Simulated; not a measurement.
# V_O-Pb_Li (−1) in a 81-atom cell of Li2O (Fm-3m), part 2 of 2

One charge state (−1) of a complex in Li2O (Fm-3m), run in a cell of 81 host atoms with 1 site emptied and Pb put on another atom's site.

Plane-wave PAW DFT, PBEsol; relaxation and single points of a defect supercell at fixed charge in a uniform background.

So far: The starting structure; Geometry, PBEsol.

### Step 2. Geometry, PBEsol (continued)

Level of this step: plane-wave PAW DFT, PBEsol; relaxation of all atoms of a defect supercell at fixed charge in a uniform background; PAW set soft_1.

Relaxation path:

```csv
step,energy less that of the first step (eV),largest force component (eV/Å)
1,0.0000,5.5142
2,-4.5491,2.5962
3,-6.3321,1.1510
4,-7.0918,0.5802
5,-7.2925,0.3821
6,-7.5080,0.4046
7,-7.5538,0.1331
8,-7.5051,0.4332
9,-7.5696,0.0751
10,-7.5745,0.0410
11,-7.5777,0.0443
12,-7.5829,0.0536
13,-7.5559,0.2985
14,-7.5942,0.0698
15,-7.6057,0.0552
16,-7.6079,0.0311
17,-7.6085,0.0137
```

Relaxation steps 8, 13 were tried and not accepted.

The atoms that moved most (Å, from the sites as typed, ahead of the random displacement, the mean shift of all atoms taken out):

```csv
atom,dx,dy,dz,length
Pb31,0.655,0.442,0.674,1.038
Li68,-0.321,-0.432,0.363,0.649
Li44,0.486,-0.219,-0.205,0.571
O69,-0.317,-0.275,0.186,0.459
Li62,-0.237,0.221,-0.273,0.424
O63,-0.220,0.175,-0.264,0.386
Li59,0.361,-0.011,-0.010,0.361
Li41,-0.079,0.269,0.061,0.287
```

The largest force component ends at 0.0137 eV/Å, within the tolerance of 0.02 eV/Å. The energy fell by 7.61 eV, counted from the randomly displaced start.

The atoms nearest to the centre after the run:

```csv
atom,distance (Å)
Pb31,0.188
Li62,2.261
Li44,2.467
Li68,2.479
Li58,2.565
O45,2.572
Li34,2.576
Li59,2.632
Li40,2.680
```

### Step 3. Single point

The relaxed structure is kept and the sampling changed to a 2×2×2 shifted mesh. This run also reports how far each state near the gap is spread.

The sampling is now a 2×2×2 shifted mesh.

qm1.point/input.yaml

```yaml
crystal:
  checkpoint: "../qm1.relax.run"
  host: checkpoint
total_charge: -1
basis:
  ecutwfc: 420
  xc_grid: 2
hamiltonian:
  xc: pbesol
  pseudopotentials: { kind: paw, paw: { folder: soft_1 }, xc_functional: pbe }
kpoints:
  mp_grid: { grid: [2, 2, 2], shift: [0.5, 0.5, 0.5] }
scf:
  occupations: { method: fermi_dirac, width: 0.01 }
  max_iter: 60
output:
  forces: true
  eigenvalues: true
  charged_corrections:
    epsilon: 2.94
    static_epsilon: 7.44
    defect_position: [0.625, 0.291667, 0.625]
  eigenstates: { localisation: true }
  populations: true
  band_densities: [{ bands: [v1, v1] }, { bands: [c1, c1] }]
  write_density: true
  write_potential: true
  volumetric_format: npy
  elf: true
checkpoint:
  read: "../qm1.relax.run"
  write: "../qm1.point.run"
  compress: false
  write_wavefunctions: false
  write_every: 100000
```

Command:

```sh
> dft run input.yaml --threads 4 --pin off --max-ram 7536MiB --backend cpu --events-out ev --progress --plain --runs-dir out
```

Numbers of over 12 decimals in the logs are rounded to 6 here.

Log:

```text
[...]
crystal.checkpoint: the structure is that of <dir>, a `relax` run, at its step 17: its result, under pbesol at a charge of -1 e; 80 atoms read, 0 with a starting moment; crystal.structure_sha256 for this input is
[...]
Crystal: 80 atoms, lattice volume = 647.690 Å³
Basis set: ecut = 420 eV, 12627 PW (Γ), exchange–correlation on 144×144×144 points (8 copies of the dense FFT grid, shifted against one another)
Bands: 245, of which v1, the nominal top of the filled ones, is band 165 counted from 1 (164 counted from 0)
Symmetry: 1 space group operations
[...]
k-points: 4 of 8 (time reversal used)
[...]
Stability of the state it starts from, as read at its close in the unpolarized treatment: not read negative (Ritz values of 1 − χ₀K, real part plus size of imaginary part, from 1.1 to 1.7, by its mixing steps under no symmetry)
[...]
iter 1 solved again at ethr=3.09e-5 eV; its pass at ethr=3.10e-3 eV (dr2=1.02e-1 eV) is discarded
[...]
SCF iter   7: F=-37164.097270 eV  HF=-37164.097270 eV  |F-HF|=4.83e-8  |Δ(HF+E_count)|=   5.58e-7  Δρ=2.86e-6  dr2=9.04e-8  ethr=3.03e-11  ⟨swp⟩=22.5  Hψ=8960  notcnv=0
SCF 1 converged in 7 iterations: F = -37164.097270 eV  dr2 = 9.04e-8
[...]
SCF converged after 7 iterations
Free energy (F): -37164.097270 eV
[...]
Internal energy: -37164.097268 eV  (E = F + TS)
E sigma→0 (E₀):  -37164.097269 eV
Entropy (-TS):   -0.000002 eV (-0.000 meV/atom)
Fermi energy:    6.761513 eV
[...]
--- Forces (eV/Å), atoms counted from 1 ---
  atom   1  Li     0.00731861    -0.03138471     0.01838514
  atom   2  Li    -0.01658077     0.00740714    -0.01917289
  [... 28 atoms left out ...]
  atom  31  Pb     0.07195059     0.18701353     0.04960639
  [... 2 atoms left out ...]
  atom  34  Li     0.02097521    -0.03659931    -0.03187204
  [... 5 atoms left out ...]
  atom  40  Li     0.03621333    -0.00448887     0.00914618
  atom  41  Li    -0.01173498    -0.05257971    -0.01495248
  [... 2 atoms left out ...]
  atom  44  Li    -0.01865619     0.04777043    -0.01962617
  atom  45  O     -0.10801059    -0.03487632     0.05129460
  [... 12 atoms left out ...]
  atom  58  Li    -0.04250397    -0.04767125    -0.00991379
  atom  59  Li    -0.02110769     0.01554158     0.02947769
  [... 2 atoms left out ...]
  atom  62  Li    -0.03695361     0.01878156    -0.02120527
  [... 5 atoms left out ...]
  atom  68  Li    -0.06262201     0.02713518    -0.01473707
  [... 12 atoms left out ...]
  max |Σ_I F_I| component: 5.01e-5 eV/Å
--- Charged-cell corrections in eV (Makov–Payne, q = -1.000 e, ε = 2.940 of the electrons, 7.440 with the ions) ---
[...]
E_corr1          = +0.817507  (monopole, q²α_M/2εL)
  F Makov-Payne    = n/a  (the rows are of the electrons' constant alone; dft place-levels tells what screens the charge)
[...]
--- Band table (eV) ---
[...]
[... further k-points left out ...]
--- Löwdin populations: 80 sites ---
  site symbol       q [e]
     0     Li      2.2853
     1     Li      2.2837
  [... 28 atoms left out ...]
    30     Pb     15.2569
  [... 2 atoms left out ...]
    33     Li      2.3282
  [... 5 atoms left out ...]
    39     Li      2.3141
    40     Li      2.2823
  [... 2 atoms left out ...]
    43     Li      2.2768
    44      O      7.1589
  [... 12 atoms left out ...]
    57     Li      2.2834
    58     Li      2.2923
  [... 2 atoms left out ...]
    61     Li      2.3057
  [... 5 atoms left out ...]
    67     Li      2.2838
  [... 12 atoms left out ...]
  spilling = 0.013367 (of n_electrons = 330.000000)
--- Band densities, each state counted as filled ---
  window                                       electrons  max residual (eV)  cut levels
  bands: [v1, v1]                               2.000000             2.7e-9           0
  bands: [c1, c1]                               2.000000             4.5e-4           0
```

It took 52 s on 4 threads of Arm Neoverse V2, shared host; peak memory 3.1 GiB; 3.3 min of CPU time.

In the SCF lines HF is the Harris–Foulkes energy and dr2 the Hartree energy of the density residual, in eV; the loop may stop once dr2 is under the threshold and the program's other checks hold. Hψ counts applications of the Hamiltonian.

Under PBEsol at a 2×2×2 shifted mesh the largest force component on this structure is 0.19 eV/Å, so it isn't at rest in these settings.

From eigenstates.tsv, first k-point; energies on the run's zero. The participation number counts the atoms that a state is spread over, of 80; bands count from 0.

```csv
spin,band,energy (eV),occupation,participation,largest share on,share
both,159,3.201,2.00,15.2,O63,0.18
both,160,3.221,2.00,12.8,O69,0.22
both,161,3.282,2.00,12.2,O69,0.23
both,162,3.408,2.00,7.7,O69,0.25
both,163,6.542,2.00,9.7,Pb31,0.25
both,164,6.650,2.00,8.7,Pb31,0.29
both,165,6.961,0.00,9.2,Pb31,0.27
both,166,8.782,0.00,68.3,Li32,0.02
both,167,8.942,0.00,70.2,Li58,0.03
both,168,8.976,0.00,72.5,Li68,0.03
both,169,9.127,0.00,53.0,Li59,0.06
```

Under PBEsol at the first k-point of a 2×2×2 shifted mesh, the highest filled state is spread over 9 of 80 atoms, and the lowest empty one, 0.31 eV above it, is spread over 9 of 80 atoms.

Löwdin populations of the atoms near the centre, and their excess over far atoms of the same element, which can also hold differences between inequivalent host sites (the log counts sites from 0):

```csv
atom,distance from the centre (Å),electrons,excess
Pb31,0.19,15.257,-
Li62,2.26,2.306,0.022
Li44,2.47,2.277,-0.007
Li68,2.48,2.284,0.000
Li58,2.57,2.283,0.000
O45,2.57,7.159,-0.117
Li34,2.58,2.328,0.045
Li59,2.63,2.292,0.009
```

Smooth density of the highest filled band in the ac plane at fractional y = 0.292, through the centre, with atoms of Li and O and Pb within 0.45 Å of it.

Ten steps, logarithmic in the rise over the least value, from '_' (0.00 × 1e-2 Å⁻³) to '@' (8.22 × 1e-2 Å⁻³), each cell a mean:
```
......__________..--==::____......==++==..____________
____________________..__............::--..____________
__________....______..::--==++++====--::..____________
________..::::..____..--++**######****==--..__________
________..::----::__..--++**##%%%%%%##**++==::________
________..::==++++::..::==++##%%%%%%%%##**++--..______
::....__..::--++##**--::::====++**##%%%%##**++--__..--
==::....__....--**##**::::--::==%%##**####**++==....==
--....________..::==++::--++**++@@@@**++**++++==::__::
....______________......--**####%%@@##==++====--::..__
______________________..--**##@@@@%%####**++--::__..__
______________________..--++**%%@@@@@@%%%%**==::______
________________________::--==++##%%%%%%%%##++--..____
..________________________..::::--==++******++--......
--..______________....__________--++++==--====--..::==
++::______________....__________--##@@%%++..::::__..++
==::____________________________..==%%@@**::________::
....____________________________..--++##++::__________
________________________________..--++****==..________
________........__________________::==++++==--..______
________..::::::..______________....::------::..______
________....------..____________..::--::::::....______
..________..::====::::..________..--++--::..________::
::..__________::--++++--..____..::======::..________::
```
Columns run along a (9.7 Å), rows up along c (9.7 Å). Atoms in or near the plane, at fractional coordinates: Li at (0.25, 0.26), Li at (0.25, 0.59), Li at (0.25, 0.92), O at (0.00, 0.99), O at (0.00, 0.33), O at (0.00, 0.67), Li at (0.59, 0.24), Pb at (0.62, 0.61), Li at (0.58, 0.93), O at (0.32, 0.01), O at (0.33, 0.34), O at (0.32, 0.68), Li at (0.91, 0.24), Li at (0.93, 0.58) and more.

Smooth density of the lowest empty band in the ac plane at fractional y = 0.292, through the centre, with atoms of Li and O and Pb within 0.45 Å of it.

Values in Å⁻³, 13 rows by 16 columns, each cell a mean:
```
0.00 0.00 0.00 0.00 0.00 0.01 0.01 0.00 0.00 0.00 0.00 0.00 0.00 0.00 0.00 0.00
0.00 0.00 0.00 0.00 0.00 0.00 0.01 0.02 0.01 0.00 0.00 0.00 0.00 0.00 0.00 0.00
0.00 0.00 0.01 0.01 0.00 0.00 0.02 0.06 0.07 0.02 0.00 0.01 0.01 0.00 0.00 0.00
0.00 0.00 0.01 0.02 0.03 0.11 0.06 0.07 0.13 0.04 0.00 0.03 0.03 0.02 0.00 0.01
0.01 0.01 0.00 0.01 0.01 0.04 0.08 0.02 0.10 0.06 0.05 0.04 0.08 0.05 0.01 0.01
0.00 0.00 0.00 0.00 0.00 0.00 0.00 0.01 0.04 0.04 0.04 0.04 0.10 0.08 0.01 0.00
0.00 0.00 0.00 0.00 0.00 0.00 0.00 0.00 0.01 0.01 0.00 0.03 0.07 0.06 0.01 0.00
0.01 0.00 0.00 0.00 0.00 0.00 0.00 0.00 0.00 0.00 0.00 0.01 0.02 0.02 0.00 0.02
0.01 0.01 0.00 0.00 0.00 0.00 0.00 0.00 0.00 0.00 0.00 0.00 0.00 0.00 0.00 0.02
0.00 0.01 0.01 0.00 0.00 0.00 0.00 0.00 0.00 0.00 0.00 0.00 0.00 0.00 0.00 0.00
0.00 0.00 0.00 0.00 0.00 0.00 0.00 0.00 0.00 0.00 0.00 0.00 0.00 0.00 0.00 0.00
0.00 0.00 0.00 0.00 0.00 0.00 0.00 0.00 0.00 0.00 0.00 0.00 0.00 0.00 0.00 0.00
0.00 0.00 0.00 0.00 0.00 0.02 0.01 0.00 0.00 0.00 0.00 0.00 0.00 0.00 0.00 0.00
```
Columns run along a (9.7 Å), rows up along c (9.7 Å). Atoms in or near the plane, at fractional coordinates: Li at (0.25, 0.26), Li at (0.25, 0.59), Li at (0.25, 0.92), O at (0.00, 0.99), O at (0.00, 0.33), O at (0.00, 0.67), Li at (0.59, 0.24), Pb at (0.62, 0.61), Li at (0.58, 0.93), O at (0.32, 0.01), O at (0.33, 0.34), O at (0.32, 0.68), Li at (0.91, 0.24), Li at (0.93, 0.58) and more.

Electrostatic potential energy in the ac plane at fractional y = 0.292, through the centre, with atoms of Li and O and Pb within 0.45 Å of it. With pseudopotentials it is smooth inside the atoms' cores, unlike the true potential.

Ten even steps from '0' (-31 eV) to '9' (8 eV), each cell a mean:
```
215986788548986786215987797
878984368999984369878984368
999996347999996458999985237
999999778999999878999998657
999999999999999999999999999
899999974699988789999999997
169999950059974125899999972
017998983028971000389999982
216986688659983000038987787
878984258999996100006885468
999996236999999620016887447
899998767899999985457999767
999999999999889999999999999
899999997799989999999999997
269999972159999999999999982
017998983007999997469999983
326986787326997896115988898
989984358989985368524985579
999996347999986226988985348
999999768999998646999998657
999999999999999988999999989
999999975799999998999999998
269999950059999972279999982
006999982018998981017999982
```
Columns run along a (9.7 Å; values clipped at the 3rd and 97th percentile), rows up along c (9.7 Å). Atoms in or near the plane, at fractional coordinates: Li at (0.25, 0.26), Li at (0.25, 0.59), Li at (0.25, 0.92), O at (0.00, 0.99), O at (0.00, 0.33), O at (0.00, 0.67), Li at (0.59, 0.24), Pb at (0.62, 0.61), Li at (0.58, 0.93), O at (0.32, 0.01), O at (0.33, 0.34), O at (0.32, 0.68), Li at (0.91, 0.24), Li at (0.93, 0.58) and more.

### Step 4. Summary of results

| Quantity | Value |
| --- | --- |
| charge | −1 |
| total moment | none, the run has no spin polarisation |
| energy over the lowest state of this charge, uncorrected | 0.30 eV |
| energy gained in the first finished relaxation of this state as set up | 7.61 eV, from the randomly displaced start |
| largest displacement from the ideal sites | 1.04 Å |
| atoms nearest to the centre | Pb 0.19, Li 2.26, Li 2.47, Li 2.48, Li 2.57, O 2.57, Li 2.58, Li 2.63 Å |
| highest filled state at the first k-point | spread over 9 of 80 atoms |
| lowest empty state at the first k-point | 0.31 eV above it, spread over 9 of 80 atoms |

At charge −1 the cell relaxes by 7.61 eV from its start (a figure that depends in part on that start) in its first finished relaxation; after the last one (PBEsol) atoms stand up to 1.04 Å from the ideal sites; at the first k-point the highest filled state is spread over 9 of 80 atoms and the lowest empty one lies 0.31 eV above it. Another run of this charge, with another spin or start, lies 0.30 eV lower under PBEsol at a 2×2×2 shifted mesh, so this is not the ground state. The energy fell by 7.608 eV from the randomly displaced start; against the sites as typed, Pb31 ends farthest off, by 1.04 Å, once the mean shift is taken out. Keep in mind: PBEsol makes the gap too small and tends to spread out bound carriers; spin–orbit coupling, which can matter with heavy atoms, is left out; force components of up to 0.19 eV/Å remain in a run at the final settings.

[Logs are printed without paths, hosts, clocks, repeated set-up lines and the standing remarks that a program may print on its own settings, such as how far it seeks lower states.]

[Hosts, paths, dates, database ids (printed as entryN), source tags and the programs' standing remarks are cut or masked in the printed files.]

[A defect's name tells the site on which it was built; relaxed atoms can leave that site.]

[For some hosts the program warned that the k-mesh of the response run may be too coarse for force constants and the static dielectric constant; such warnings are not shown here.]
